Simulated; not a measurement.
# Quasiparticle gap of CdMoO4 (I4_1/a)

Aim: the quasiparticle gap of CdMoO4 (I4_1/a), starting from LDA.

Method: LDA, then G0W0 on it, plane waves, PAW.

Most raw output is cut from this account.

In doubt: masses and optical values from hybrid runs of this build are listed as unsure (in some of the runs), which bears on the screening that GW takes from such a start.

### Step 1. Set-up

The structure is tetragonal, space group I4_1/a (No. 88). Conventional cell: a = 5.156 Å, b = 5.156 Å, c = 11.196 Å, α = 90.00°, β = 90.00°, γ = 90.00°. Nearest to Cd lie 8 O at 2.40 to 2.41 Å. Nearest to Mo lie 4 O at 1.78 Å. O has 1 Mo at 1.78 Å and 2 Cd at 2.40 to 2.41 Å nearest. Farther neighbours and most contacts between anions are not listed.

Geometry: measured cell, ions relaxed with LDA. The runs that relaxed it are not among those shown. The default PAW set here is soft_2. Its files were made with PBE.

### Step 2. The LDA band structure

Levels along a band path and on the mesh show where this functional puts the band edges.

This step: DFT, LDA, plane waves, PAW.

input.yaml

```yaml
crystal:
  lattice:
    - [-2.578, 2.578, 5.598]
    - [2.578, -2.578, 5.598]
    - [2.578, 2.578, -5.598]
  atoms:
    - { symbol: Cd, position: [0.75, 0.25, 0.5] }
    - { symbol: Cd, position: [0.0, 0.0, 0.0] }
    - { symbol: Mo, position: [0.25, 0.75, 0.5] }
    - { symbol: Mo, position: [0.5, 0.5, 0.0] }
    - { symbol: O, position: [0.0069584136, 0.907320453, 0.5872757431] }
    - { symbol: O, position: [0.657320453, 0.57004471, 0.4003620394] }
    - { symbol: O, position: [0.32004471, 0.4196826705, 0.4127242569] }
    - { symbol: O, position: [0.1696826705, 0.2569584136, 0.5996379606] }
    - { symbol: O, position: [0.7430415864, 0.342679547, 0.9127242569] }
    - { symbol: O, position: [0.092679547, 0.67995529, 0.0996379606] }
    - { symbol: O, position: [0.42995529, 0.8303173295, 0.0872757431] }
    - { symbol: O, position: [0.5803173295, 0.9930415864, 0.9003620394] }
kpoints:
  mp_grid: { grid: [6, 6, 6] }
  band_path:
    path:
      - [[0.0, 0.0, 0.0], [0.0, 0.0, 0.5], [0.25, 0.25, 0.25], [0.0, 0.5, 0.0], [0.0, 0.0, 0.0], [0.5, 0.5, -0.5], [0.30302004, 0.69697996, -0.30302004]]
      - [[-0.30302004, 0.30302004, 0.30302004], [0.0, 0.0, 0.0]]
      - [[0.0, 0.0, 0.5], [-0.10604008, 0.10604008, 0.5]]
      - [[0.5, 0.5, -0.10604008], [0.5, 0.5, -0.5]]
    npoints: 10
hamiltonian:
  xc: lda
scf:
  occupations: { method: fermi_dirac, width: 0.02 }
  n_extra_bands: 8
output:
  eigenvalues: true
  write_density: true
  write_potential: true
  elf: true
  volumetric_format: npy
```

Run with:

```bash
$ dft run input.yaml --threads 3 --pin off --max-ram 92160MiB --backend cuda --events-out ev --progress --plain --runs-dir out --devices 1 --max-vram 13GiB
```

Elapsed: 17 s, on 1 × NVIDIA H100 80GB HBM3 (shared by 6 runs) with 3 threads of AMD EPYC 7R13 (Zen 3), shared host; peak memory 1 GiB; 27 s of CPU time.

This step gave:

```yaml
filled_bands: 58
gap: 2.290 eV
valence_top_at: k = (0.000, 0.000, 0.100)
conduction_bottom_at: k = (0.250, 0.250, -0.250)
least_direct_gap: 2.341 eV
```

Over mesh and path the gap is 2.290 eV, from k = (0.000, 0.000, 0.100) to k = (0.250, 0.250, -0.250). The least direct gap found is 2.341 eV, at k = (0.150, 0.150, -0.150). On the 6×6×6 mesh alone the same run gives 2.310 eV, so that mesh misses an edge of LDA: 2.310 − 2.290 = +0.020 eV.

The electronic bands at the labelled points (eV, zero at the top of the highest nominally filled band):

| point | band 55 | band 56 | band 57 | band 58 | band 59 | band 60 | band 61 | band 62 |
| --- | --- | --- | --- | --- | --- | --- | --- | --- |
| Γ | -0.58 | -0.25 | -0.01 | -0.01 | 2.34 | 3.61 | 3.88 | 4.03 |
| halfway | -0.57 | -0.47 | -0.46 | -0.07 | 3.06 | 3.79 | 3.90 | 3.98 |
| X | -0.58 | -0.58 | -0.53 | -0.53 | 3.83 | 3.83 | 4.01 | 4.01 |
| halfway | -0.62 | -0.62 | -0.54 | -0.54 | 3.83 | 3.83 | 4.00 | 4.00 |
| P | -0.67 | -0.67 | -0.54 | -0.54 | 3.83 | 3.83 | 3.99 | 3.99 |
| halfway | -0.74 | -0.53 | -0.46 | -0.25 | 3.50 | 3.74 | 3.89 | 3.96 |
| N | -0.65 | -0.54 | -0.37 | -0.20 | 3.37 | 3.54 | 3.71 | 3.84 |
| halfway | -0.64 | -0.29 | -0.19 | -0.09 | 2.75 | 3.59 | 3.80 | 4.02 |
| Γ | -0.58 | -0.25 | -0.01 | -0.01 | 2.34 | 3.61 | 3.88 | 4.03 |
| halfway | -0.45 | -0.12 | -0.07 | -0.07 | 2.29 | 3.31 | 3.78 | 4.06 |
| M | -0.24 | -0.24 | -0.11 | -0.11 | 2.55 | 2.55 | 3.99 | 3.99 |
| halfway | -0.32 | -0.28 | -0.17 | -0.02 | 2.77 | 2.83 | 3.94 | 3.97 |
| S | -0.52 | -0.49 | -0.25 | -0.15 | 3.22 | 3.34 | 3.83 | 3.86 |
| jump to S0 | -0.52 | -0.49 | -0.25 | -0.15 | 3.22 | 3.34 | 3.83 | 3.86 |
| halfway | -0.45 | -0.39 | -0.28 | -0.12 | 2.91 | 3.68 | 3.73 | 4.00 |
| Γ | -0.58 | -0.25 | -0.01 | -0.01 | 2.34 | 3.61 | 3.88 | 4.03 |
| jump to X | -0.58 | -0.58 | -0.53 | -0.53 | 3.83 | 3.83 | 4.01 | 4.01 |
| halfway | -0.67 | -0.56 | -0.53 | -0.43 | 3.75 | 3.87 | 3.96 | 4.02 |
| R | -0.79 | -0.49 | -0.48 | -0.35 | 3.64 | 3.84 | 3.89 | 4.01 |
| jump to G | -0.79 | -0.49 | -0.48 | -0.35 | 3.64 | 3.84 | 3.89 | 4.01 |
| halfway | -0.44 | -0.25 | -0.17 | -0.11 | 2.93 | 3.12 | 3.91 | 3.99 |
| M | -0.24 | -0.24 | -0.11 | -0.11 | 2.55 | 2.55 | 3.99 | 3.99 |

Electrostatic potential energy in the ac plane of the conventional cell at fractional y = 0.000, with atoms of Cd and Mo within 0.2 Å of it. With pseudopotentials it is smooth inside the atoms' cores, unlike the true potential.

Values in eV, 24 rows by 14 columns, each cell a mean:
```
-20 -15  -5   9  14  15  16  16  15  14  12   2 -11 -18
 -8  -4   6  12  14  15  15  15  15  15  13   9   1  -7
  9  11  13  14  14  14  13  13  14  14  14  13  12   9
 14  15  15  14  13   9   5   4   7  11  14  14  15  14
 16  15  15  13   7  -5 -12 -14  -9   2  11  14  15  15
 16  15  14  11   0 -13 -21 -24 -16  -7   8  13  15  15
 15  15  14  12   2 -11 -18 -20 -14  -5   9  14  15  15
 15  15  15  13   9   0  -7  -9  -4   6  12  14  15  15
 12  13  13  13  13  12  10   9  11  12  13  13  13  12
 -1   4   8  11  13  14  14  14  14  13  11  10   6   0
-42 -27  -3   8  13  15  15  15  15  14  11   3 -16 -38
-56 -51 -19   6  13  15  15  16  15  14  10  -5 -40 -56
-56 -46 -15   7  13  15  15  15  15  14  10  -2 -34 -54
-26 -13   3  11  14  15  15  15  15  14  12   7  -6 -22
  6   8  11  13  14  13  12  12  13  13  14  12  10   7
 13  14  14  13  11   7   1  -1   4   9  13  14  14  13
 15  15  14  11   4 -16 -38 -43 -28  -4   9  13  15  15
 15  15  14  10  -5 -40 -56 -56 -51 -19   6  13  15  15
 16  15  14  10  -2 -34 -54 -55 -47 -15   7  13  15  16
 15  15  14  11   6  -6 -22 -26 -14   2   9  12  15  15
 13  14  13  12  11  10   7   7   9  11  12  13  14  13
  3   7  11  13  14  14  14  13  14  14  13  12   9   5
-13  -9   2  11  14  15  15  15  15  15  13   7  -5 -12
-24 -16  -7   8  13  15  15  15  15  14  11   0 -13 -21
```
Columns run along a (5.2 Å; values clipped at the 3rd and 97th percentile), rows up along c (11.2 Å), edges of the conventional cell, whose origin can differ from the input's. Atoms in or near the plane, at fractional coordinates: Cd at (0.50, 0.75), Cd at (0.00, 0.00), Mo at (0.50, 0.25), Mo at (0.00, 0.50).

Valence density in the ac plane of the conventional cell at fractional y = 0.000, with atoms of Cd and Mo within 0.2 Å of it. It is the smooth field of the valence electrons, not physical close to the nuclei.

Values in e/Å³, 24 rows by 14 columns, each cell a mean:
```
15  7  1  0  0  0  0  0  0  0  0  1  4 12
 3  1  0  0  0  0  0  0  0  0  0  0  1  2
 0  0  0  0  0  0  0  0  0  0  0  0  0  0
 0  0  0  0  0  0  0  0  0  0  0  0  0  0
 0  0  0  0  0  1  5  6  3  1  0  0  0  0
 0  0  0  0  1  5 16 21  9  2  0  0  0  0
 0  0  0  0  1  4 12 16  7  1  0  0  0  0
 0  0  0  0  0  1  2  3  1  0  0  0  0  0
 0  0  0  0  0  0  0  0  0  0  0  0  0  0
 0  0  1  1  0  0  0  0  0  0  1  1  0  0
 3  2  1  1  0  0  0  0  0  0  1  1  1  3
 6  5  1  0  0  0  0  0  0  0  0  1  3  6
 6  4  1  0  0  0  0  0  0  0  0  1  3  5
 2  1  0  0  0  0  0  0  0  0  0  0  1  2
 0  0  0  0  0  0  0  0  0  0  0  0  0  0
 0  0  0  0  0  0  0  0  0  0  0  0  0  0
 0  0  0  0  0  1  3  3  2  1  0  0  0  0
 0  0  0  0  1  3  6  6  5  1  0  0  0  0
 0  0  0  0  1  3  5  6  4  1  0  0  0  0
 0  0  0  1  1  1  2  2  1  1  1  0  0  0
 0  0  0  1  0  0  0  0  0  0  1  0  0  0
 0  0  0  0  0  0  0  0  0  0  0  0  0  0
 6  3  1  0  0  0  0  0  0  0  0  0  1  5
21  9  2  0  0  0  0  0  0  0  0  1  5 16
```
Columns run along a (5.2 Å), rows up along c (11.2 Å), edges of the conventional cell, whose origin can differ from the input's. Atoms in or near the plane, at fractional coordinates: Cd at (0.50, 0.75), Cd at (0.00, 0.00), Mo at (0.50, 0.25), Mo at (0.00, 0.50).

### Step 3. One-shot GW

G0W0 replaces the xc potential by a self-energy built once from the orbitals of the start. Levels are corrected in the window of bands that the input names, at points of the mesh.

This step: G0W0 on LDA, plane waves, PAW.

input.yaml, the sections that differ from step 2:

```yaml
kpoints:
  mp_grid: { grid: [4, 4, 4] }
scf:
  occupations: { method: fixed }
gw:
  n_empty_bands: 816
  ecut_chi: 180.0
  qp_bands: [v4, c4]
  qp_kpoints: band_edges
  screening: { model: contour_deformation }
# crystal, hamiltonian: as in step 2
# output: removed
```

Run time: 3.2 min. Hardware: 1 × NVIDIA H100 80GB HBM3 (shared by 6 runs) with 3 threads; peak memory 3.5 GiB.

Numbers from this step:

- bands summed: 874
- RPA ε∞ on this mesh (eigenvalues): 4.823, 4.974, 4.974
- plane waves in the screening matrix: 833
- q-points in the mesh: 64
- G0W0 gap over the corrected points: 3.882 eV
- k of the valence top: 0, 0, 0
- k of the conduction bottom: 0.25, 0.25, -0.25
- starting gap on the mesh: 2.298 eV
- Z at the valence top: 0.7276
- Z at the conduction bottom: 0.7851
- least direct G0W0 gap over the corrected points: 3.931 eV

Over 12 of 14 irreducible mesh points the G0W0 gap is 3.882 eV, from k = Γ to k = (0.250, 0.250, -0.250). The LDA gap of this run on the mesh is 2.298 eV. The two states that bound the G0W0 gap lie that far apart at the start, so the correction of the gap is 3.882 − 2.298 = +1.584 eV. The start of this run differs from the step before in mesh (6×6×6 and 4×4×4).

Labels follow the order of the start: v1 is the top filled band, c1 the lowest empty one; levels that stay degenerate share a row, the window can cut a multiplet, doubted levels are not marked in this list, bands outside the window were not corrected, and the list may be a part of the corrected levels. Levels before and after the correction, in eV, zero at the valence-band top of each column:

|  | conduction bottom | valence top |
| --- | --- | --- |
| Kohn-Sham | 2.30 | 0.00 |
| G0W0 | 3.88 | 0.00 |

|  | level | occupation | energy (eV) |
| --- | --- | --- | --- |
| Kohn-Sham | Γ v3 | 2 | -0.238 |
| Kohn-Sham | Γ v2-v1 | 2 | 0.000 |
| Kohn-Sham | Γ c1 | 0 | 2.348 |
| Kohn-Sham | Γ c2 | 0 | 3.618 |
| Kohn-Sham | Γ c3 | 0 | 3.885 |
| Kohn-Sham | (0.25 0.25 -0.25) v3 | 2 | -0.111 |
| Kohn-Sham | (0.25 0.25 -0.25) v2-v1 | 2 | -0.062 |
| Kohn-Sham | (0.25 0.25 -0.25) c1 | 0 | 2.298 |
| Kohn-Sham | (0.25 0.25 -0.25) c2 | 0 | 3.319 |
| Kohn-Sham | (0.25 0.25 -0.25) c3 | 0 | 3.788 |
| G0W0 | Γ v3 | 2 | -0.245 |
| G0W0 | Γ v2-v1 | 2 | 0.000 |
| G0W0 | Γ c1 | 0 | 3.931 |
| G0W0 | Γ c2 | 0 | 5.306 |
| G0W0 | Γ c3 | 0 | 5.389 |
| G0W0 | (0.25 0.25 -0.25) v3 | 2 | -0.101 |
| G0W0 | (0.25 0.25 -0.25) v2-v1 | 2 | -0.068 |
| G0W0 | (0.25 0.25 -0.25) c1 | 0 | 3.882 |
| G0W0 | (0.25 0.25 -0.25) c2 | 0 | 4.889 |
| G0W0 | (0.25 0.25 -0.25) c3 | 0 | 5.455 |

The parts of the quasiparticle energy for the two states that bound the G0W0 gap, in eV on the run's own scale (QP = start + Σx + Σc − Vxc, with Σc at the quasiparticle energy):

| edge | k | band | start | Σx | Σc | Vxc | Z | QP |
| --- | --- | --- | --- | --- | --- | --- | --- | --- |
| valence top | Γ | 57 | 8.506 | −26.166 | 4.292 | −21.414 | 0.728 | 8.045 |
| conduction bottom | (0.250, 0.250, -0.250) | 59 | 10.803 | −14.031 | −4.590 | −19.745 | 0.785 | 11.927 |

### Step 4. Spin-orbit coupling in LDA

This run has two-component orbitals with spin-orbit coupling.

This step: DFT, LDA with spin-orbit coupling, plane waves, PAW.

input.yaml, the sections that differ from step 3:

```yaml
kpoints:
  mp_grid: { grid: [6, 6, 6] }
  band_path:
    path:
      - [0.0, 0.0, 0.0]
      - [0.0, 0.0, 0.5]
      - [0.25, 0.25, 0.25]
      - [0.0, 0.5, 0.0]
      - [0.5, 0.5, -0.5]
      - [0.30302004, 0.69697996, -0.30302004]
      - [-0.30302004, 0.30302004, 0.30302004]
      - [-0.10604008, 0.10604008, 0.5]
      - [0.0, 0.0, 0.1]
      - [0.25, 0.25, -0.25]
      - [0.15, 0.15, -0.15]
    npoints: 1
scf:
  occupations: { method: fixed }
  n_extra_bands: 16
magnetization:
  noncollinear: true
  spin_orbit: true
output:
  eigenvalues: true
# crystal, hamiltonian: as in step 3
# gw: removed
```

It took 7.7 s on 1 × NVIDIA H100 80GB HBM3 (shared by 6 runs) with 3 threads; peak memory 1.1 GiB.

Numbers from this step:

- gap: 2.290 eV
- valence top at: k = (0.000, 0.000, 0.100)
- conduction bottom at: k = (0.250, 0.250, -0.250)
- least direct gap: 2.334 eV

Over mesh and listed points the gap is 2.290 eV, from k = (0.000, 0.000, 0.100) to k = (0.250, 0.250, -0.250). The least direct gap found is 2.334 eV, at k = (0.150, 0.150, -0.150). On the 6×6×6 mesh alone the same run gives 2.306 eV, so that mesh misses an edge of LDA+SOC: 2.306 − 2.290 = +0.016 eV. LDA+SOC against LDA: 2.290 − 2.290 = +0.000 eV, with the same mesh, set of files (read in its fully relativistic form for the spin-orbit run) and cutoff, and both edges at the same k points. The spin-orbit run sees mesh and listed points alone, so its gap is an upper bound: the coupling can move an edge off these points, and the change over the zone, its sign included where it is small, is not known.

### Step 5. The runs together

Each gap is the least one over the points named; times are wall times on shared hosts, not benchmarks. A G0W0 time includes the run's own self-consistent start. Runs with listed points see these and the mesh alone, so an edge that moves elsewhere is missed. Rows marked * are further runs, not shown as steps, whose inputs differ from the G0W0 step on the same start in the columns given; solver thresholds can differ too.

| level | mesh | files, cutoff | bands summed, screening | points | gap (eV) | valence top | conduction bottom | least direct gap (eV) | time |
| --- | --- | --- | --- | --- | --- | --- | --- | --- | --- |
| LDA | 6×6×6 | soft_2 PAW, 420 eV | - | mesh and path | 2.290 | (0.000, 0.000, 0.100) | (0.250, 0.250, -0.250) | 2.341 | 17 s |
| LDA+SOC | 6×6×6 | soft_2 PAW, 420 eV | - | mesh and listed points | 2.290 | (0.000, 0.000, 0.100) | (0.250, 0.250, -0.250) | 2.334 | 7.7 s |
| G0W0@LDA* | 4×4×4 | soft_2 PAW, 420 eV | 192, 54 eV | 12 of 14 irreducible mesh points | 3.960 | Γ | (0.250, 0.250, -0.250) | 4.018 | 38 s |
| G0W0@LDA* | 4×4×4 | soft_2 PAW, 420 eV | 437, 108 eV | 12 of 14 irreducible mesh points | 3.820 | Γ | (0.250, 0.250, -0.250) | 3.877 | 56 s |
| G0W0@LDA | 4×4×4 | soft_2 PAW, 420 eV | 874, 180 eV | 12 of 14 irreducible mesh points | 3.882 | Γ | (0.250, 0.250, -0.250) | 3.931 | 3.2 min |
| G0W0@LDA* | 4×4×4 | soft_2 PAW, 420 eV | 874, 180 eV, plasmon pole | 12 of 14 irreducible mesh points | 3.890 | Γ | (0.250, 0.250, -0.250) | 3.949 | 3.7 min |

### Step 6. What came out

| Property | Result |
| --- | --- |
| LDA gap over mesh and path | 2.290 eV, from k = (0.000, 0.000, 0.100) to k = (0.250, 0.250, -0.250) |
| G0W0@LDA gap over 12 of 14 irreducible mesh points | 3.882 eV, from k = Γ to k = (0.250, 0.250, -0.250) |
| LDA+SOC gap over mesh and listed points | 2.290 eV |
| GW settings | 4×4×4 mesh, 816 empty bands, screening to 180 eV |
| known limits | finite bands, screening cutoff and k mesh; no spin-orbit coupling in G0W0; d shells not analysed |

**Reading.** Over 12 of 14 irreducible mesh points the G0W0 gap is 3.882 eV, from k = Γ to k = (0.250, 0.250, -0.250). The LDA gap of this run on the mesh is 2.298 eV. The two states that bound the G0W0 gap lie that far apart at the start, so the correction of the gap is 3.882 − 2.298 = +1.584 eV. The valence state moves by 8.045 − 8.506 = −0.461 eV and the conduction state by 11.927 − 10.803 = +1.124 eV, on the run's own scale; with 192 bands the edge states move by +0.036 and +1.699 eV, so the split between the edges depends on the bands and cutoff. Over mesh and path, LDA puts the valence top at k = (0.000, 0.000, 0.100), where no G0W0 correction was computed. The G0W0 gap over the whole zone is therefore not known from this run; at its settings it can only be equal to or under the 3.882 eV found, and no correction is carried over from another point. For the start itself the gap is 2.290 eV over mesh and path and 2.298 eV on the mesh of the G0W0 run, in runs that differ in mesh (6×6×6 and 4×4×4). From 192 bands and 54 eV to 874 bands and 180 eV the gap moves by 3.882 − 3.960 = −0.078 eV (rung by rung 3.960, 3.820, 3.882 eV); bands and screening cutoff rise together, so their parts are not told apart. The gap turns back along the series (3.960, 3.820, 3.882 eV), so no line is drawn and the limit is not known. With the plasmon pole model in place of the contour deformation model and all else as in the G0W0@LDA row with 874 bands, the gap differs by 3.890 − 3.882 = +0.008 eV. G0W0 on other starts in this series, not shown as steps and not all at these settings: 4.428 eV on HSE06 (4×4×4, soft_2 PAW, 874 bands, 180 eV). LDA+SOC against LDA: 2.290 − 2.290 = +0.000 eV, with the same mesh, set of files (read in its fully relativistic form for the spin-orbit run) and cutoff, and both edges at the same k points. The spin-orbit run sees mesh and listed points alone, so its gap is an upper bound: the coupling can move an edge off these points, and the change over the zone, its sign included where it is small, is not known. What spin-orbit coupling does to the G0W0 levels was not computed, so no sum with the G0W0 gap is formed. The G0W0 runs are scalar-relativistic. One-shot GW is known to converge slowly in bands for compounds with shallow d shells. The cell holds Cd; the filling of the d shell and its place against the gap were not analysed here. No pair of G0W0 runs that differ in the mesh alone is shown (4×4×4 is a supercell whose nearest images lie 21 Å apart), so the error from the mesh is not known here. G0W0@LDA runs of this series with other atomic data on the same mesh, not shown as steps, give 3.907 eV (hard PAW, 930 eV, 1267 bands, screening to 234 eV); where bands and cutoffs differ too, the part of the files is not isolated.

[Paths, hosts, dates, memory and timing lines, banners, echoed tables and standing remarks are left out of the program output.]

[Logs are printed without paths, hosts, clocks, repeated set-up lines and the standing remarks that a program may print on its own settings, such as how far it seeks lower states.]

[Runs of the session that timed out or met a known fault of the program may be left out.]

[Cells called generated may have been cut or substituted from an entry of the Crystallography Open Database or the Materials Project.]

[Hosts, paths, dates, database ids (printed as entryN), source tags and the programs' standing remarks are cut or masked in the printed files.]

[Where an RPA ε∞ is given, it is that of the G0W0 mesh and is not shown converged in it. Names of k-points follow the symmetry that the program found, which can be lower than the space group named. Band edges on a path are those of the sampled points; other points can move an edge, and change direct to indirect where valleys lie close.]

[Hybrid gaps are those of their k-mesh and are not shown converged in it.]
